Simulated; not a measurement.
# The antisite N_Ga in GaN (P6_3mc) at charge 0, part 2 of 2

How does the lattice of GaN (P6_3mc) respond to N_Ga at charge 0, and which states lie at the filling edge? The model is a cell of 72 host atoms with 1 Ga taken out and 1 N put in.

Plane-wave PAW DFT, r2SCAN and HSE06; relaxation and single points of a defect supercell.

So far. Step 3 (Single point): Under r2SCAN at the first k-point of a 2×2×2 shifted mesh, the highest filled state is spread over 7 of 72 atoms, and the lowest empty one, 1.63 eV above it, is spread over 5 of 72 atoms.

## Step 4: Relaxing the atoms, HSE06

Level of this step: plane-wave PAW DFT, HSE06; relaxation of all atoms of a supercell.

A change of functional changes the forces, most of all where a carrier localises, so the structure is relaxed again under HSE06.

The sampling is now one point at (¼, ¼, ¼).

The input, q0.hrelax/input.yaml:

```yaml
crystal:
  checkpoint: "../q0.relax.run"
  host: checkpoint
basis:
  ecutwfc: 420
  xc_grid: 2
hamiltonian:
  xc: hse06
kpoints:
  mp_grid: { grid: [1, 1, 1], shift: [0.25, 0.25, 0.25] }
scf:
  occupations: { method: fixed }
  max_iter: 100
output:
  forces: true
  charged_corrections:
    epsilon: [5.84, 5.84, 6.02]
    static_epsilon: [10.1, 10.1, 11.18]
    defect_position: [0.444444, 0.555556, 0.499554]
relax:
  f_tol: 0.03
  max_steps: 40
  escape_saddle: false
checkpoint:
  write: "../q0.hrelax.run"
  compress: false
  write_wavefunctions: true
  write_every: 100000
```

Command:

```console
> dft run input.yaml --threads 32 --pin off --max-ram 84787MiB --backend cuda --events-out ev --progress --plain --runs-dir out --max-vram 78GiB
```

Numbers of over 12 decimals in the logs are rounded to 6 here.

The program printed:

```text
[...]
Warning: kpoints.mp_grid.shift: disabling space-group detection — at a shift other than 0 and half a step a hybrid functional's run that is held to the crystal's symmetry can end above its lowest state, and by default nothing tells of it, so the full k-mesh [...]
[...]
exact exchange: scf.exx.singularity resolves to wigner_seitz, which cuts the screened interaction at the faces of the exchange supercell's Wigner-Seitz cell, so that each pair interacts once, at the shortest of its separations (the periodic images that this [...]
[...]
davidson cushion auto → on  (no smearing: the cushion is to keep the highest requested band from converging to the state above it; pin scf.eigensolver.cushion to override)
[...]
Crystal: 72 atoms, lattice volume = 818.710 Å³
Basis set: ecut = 420 eV, 15995 PW (Γ), exchange–correlation on 128×128×144 points (8 copies of the dense FFT grid, shifted against one another)
[...]
Free energy (F): -146656.449007 eV
[...]
Internal energy: -146656.449007 eV  (E = F + TS)
E sigma→0 (E₀):  -146656.449007 eV
Fermi energy:    9.460406 eV
[...]
--- Forces (eV/Å), atoms counted from 1 ---
  atom   1  Ga     0.00135056    -0.00161527    -0.00074243
  atom   2  Ga     0.00161497    -0.00020953     0.00089543
  [... 4 atoms left out ...]
  [... 66 more lines of this table ...]
  max |Σ_I F_I| component: 7.83e-5 eV/Å
--- Band table (eV) ---
[...]
guard bands above this table: 36 of the run's 392 bands. The solve was not asked for them (output.publish_guard_bands: true or output.eigenvalues: true publishes all)
--- Relaxed structure (8 steps of the walk, 6 accepted, 0 SCFs on fresh bases) ---
  F+E_penalty+E_count = -146656.44900660 eV   max|allowed force component| = 8.995e-3 eV/Å
  atoms:
    - { symbol: Ga, position: [0.222340, 0.110012, 0.250190] }
    - { symbol: Ga, position: [0.119332, 0.229899, 0.499594] }
    [... 4 atoms left out ...]
  [... 66 more lines of this table ...]
```

Run time: 38 s. Hardware: 1 × NVIDIA GB200 with 32 threads of Arm Neoverse V2, shared host; peak memory 2.5 GiB.

The steps of the relaxation:

```
step  energy less that of the first step (eV)  largest force component (eV/Å)
   1                                   0.0000                          1.4174
   2                                  -0.0254                          0.7948
   3                                  -0.0497                          0.1840
   4                                  -0.0267                          0.4299
   5                                  -0.0562                          0.0312
   6                                  -0.0557                          0.0787
   7                                  -0.0565                          0.0463
   8                                  -0.0566                          0.0090
```

Relaxation steps 4, 6 were tried and not accepted.

The atoms that moved most (Å):

```
atom      dx      dy      dz  length
Ga41   0.000   0.001  -0.095   0.095
Ga66   0.044   0.026   0.021   0.056
Ga42  -0.041   0.027   0.020   0.054
 N40   0.000  -0.004   0.032   0.032
Ga38   0.000  -0.013  -0.020   0.024
 N43  -0.001  -0.021   0.005   0.022
 N34  -0.002   0.017  -0.003   0.018
 N47   0.000   0.002   0.016   0.016
```

The largest force component ends at 0.0090 eV/Å, within the tolerance of 0.03 eV/Å. The energy fell by 0.06 eV.

Neighbours of N34 at the end:

```
atom  distance (Å)
 N43         1.151
 N11         2.330
 N35         2.367
 N40         2.408
Ga42         2.951
Ga66         2.968
Ga41         3.040
Ga45         3.092
```

## Step 5: Single point on the relaxed structure

This run also reports how far each state near the gap is spread.

The input, q0.hyb/input.yaml:

```yaml
crystal:
  checkpoint: "../q0.hrelax.run"
  host: checkpoint
basis:
  ecutwfc: 420
  xc_grid: 2
hamiltonian:
  xc: hse06
kpoints:
  mp_grid: { grid: [1, 1, 1], shift: [0.25, 0.25, 0.25] }
scf:
  occupations: { method: fixed }
  max_iter: 100
output:
  forces: true
  charged_corrections:
    epsilon: [5.84, 5.84, 6.02]
    static_epsilon: [10.1, 10.1, 11.18]
    defect_position: [0.444444, 0.555556, 0.499554]
  eigenvalues: true
  eigenstates: { localisation: true }
checkpoint:
  read: "../q0.hrelax.run"
  write: "../q0.hyb.run"
  compress: false
  write_wavefunctions: false
  write_every: 100000
```

The program printed:

```text
[...]
GPU FFT provider: cuFFT
GPU libraries: cuBLAS 13.8.1, cuFFT 12.4.0, cuSOLVER 12.3.2
[...]
Crystal: 72 atoms, lattice volume = 818.710 Å³
Basis set: ecut = 420 eV, 15995 PW (Γ), exchange–correlation on 128×128×144 points (8 copies of the dense FFT grid, shifted against one another)
Bands: 392, of which v1, the nominal top of the filled ones, is band 320 counted from 1 (319 counted from 0)
Symmetry: 1 space group operations
k-points: 1
[...]
GPU buffer pool allocated for 294912 grid points (all kernels)
GPU transforms: local potential and band sums: pruned to the plane-wave sphere, on 64×64×72
[...]
Exchange kernel: α = 0.2500, screened, ω = 0.2079 Å⁻¹, Wigner–Seitz truncation, v(0) = 874.3708 eV·Å³, q-mesh 1×1×1, nearest image of the exchange supercell L = 9.55 Å, pair-density grid 45×45×50, without the augmentation charges, whose exchange is taken in [...]
Frozen-core exchange: fock
[...]
SCF iter   2: F=-146656.449007 eV  HF=-146656.449007 eV  |Δ(HF+E_count)|=  8.73e-11  Δρ=2.83e-7  dr2=1.04e-9 sched 1.00e-12)  Hψ=863
SCF 1 converged in 2 iterations: F = -146656.449007 eV  dr2 = 1.04e-9
  Residual-converged pass: ⟨swp⟩=2.0  Hψ=548  notcnv=0  max |occ|·‖R‖ = 5.5e-6 eV (tolerance 6.7e-6 eV)  dr2=1.09e-9  dr2_onsite=3.26e-11  max |Δocc| = 0.0e0
[...]
hybrid outer 1: dexx = +1.373e-10 eV, tail = 2.20e-9 eV
[...]
SCF 2 converged in 3 iterations: F = -146656.449007 eV  dr2 = 2.06e-11
[...]
Free energy (F): -146656.449007 eV
[...]
Internal energy: -146656.449007 eV  (E = F + TS)
E sigma→0 (E₀):  -146656.449007 eV
Fermi energy:    9.460403 eV
[...]
--- Forces (eV/Å), atoms counted from 1 ---
  atom   1  Ga     0.00134496    -0.00161085    -0.00073632
  atom   2  Ga     0.00160553    -0.00021626     0.00089383
  [... 4 atoms left out ...]
  [... 66 more lines of this table ...]
  max |Σ_I F_I| component: 2.35e-5 eV/Å
--- Band table (eV) ---
[...]
```

The job ended after 6.6 s (1 × NVIDIA GB200 with 32 threads; peak memory 2.3 GiB; 35 s of CPU time).

Under HSE06 at one point at (¼, ¼, ¼), the highest filled state is spread over 7 of 72 atoms, and the lowest empty one, 2.64 eV above it, is spread over 6 of 72 atoms.

## Step 6: Results

```yaml
charge: 0
total_moment: none, the run has no spin polarisation
energy_gained_in_the_first_finished_relaxation_of_this_state_as_set_up: 2.86 eV, from the randomly displaced start
largest_displacement_from_the_ideal_sites_hse06: 0.56 Å, counted against the far atoms
neighbours_of_n34_hse06: N 1.15, N 2.33, N 2.37, N 2.41, Ga 2.95, Ga 2.97 Å
move_of_n34_off_its_site: 0.56 Å
highest_filled_state_at_the_first_k_point_r2scan_2x2x2_shifted_mesh: spread over 7 of 72 atoms
lowest_empty_state_at_the_first_k_point_r2scan_2x2x2_shifted_mesh: 1.63 eV above it, spread over 5 of 72 atoms
highest_filled_state_at_the_first_k_point_hse06_one_point_at: spread over 7 of 72 atoms
lowest_empty_state_at_the_first_k_point_hse06_one_point_at: 2.64 eV above it, spread over 6 of 72 atoms
```

At charge 0 the cell relaxes by 2.86 eV from its start (a figure that depends in part on that start) in its first finished relaxation; after the last one (HSE06) atoms stand up to 0.56 Å from the ideal sites; at the first k-point (r2SCAN, 2×2×2 shifted mesh) the highest filled state is spread over 7 of 72 atoms and the lowest empty one lies 1.63 eV above it. The energy fell by 2.859 eV from the randomly displaced start; against the sites as typed, N34 ends farthest off, by 0.54 Å, once the mean shift is taken out. Under r2SCAN at a 2×2×2 shifted mesh the largest force component on this structure is 0.22 eV/Å, so it isn't at rest in these settings. Under HSE06, from the first step to the last the energy fell by 0.057 eV, and the largest move was 0.10 Å (Ga41). Limits (HSE06 results): one k-point off the zone centre stands for the whole zone.

[Logs are printed without paths, hosts, clocks, repeated set-up lines and the standing remarks that a program may print on its own settings, such as how far it seeks lower states.]

[Hosts, paths, dates, database ids (printed as entryN), source tags and the programs' standing remarks are cut or masked in the printed files.]

[A defect's name tells the site on which it was built; relaxed atoms can leave that site.]

[For some hosts the program warned that the k-mesh of the response run may be too coarse for force constants and the static dielectric constant; such warnings are not shown here.]
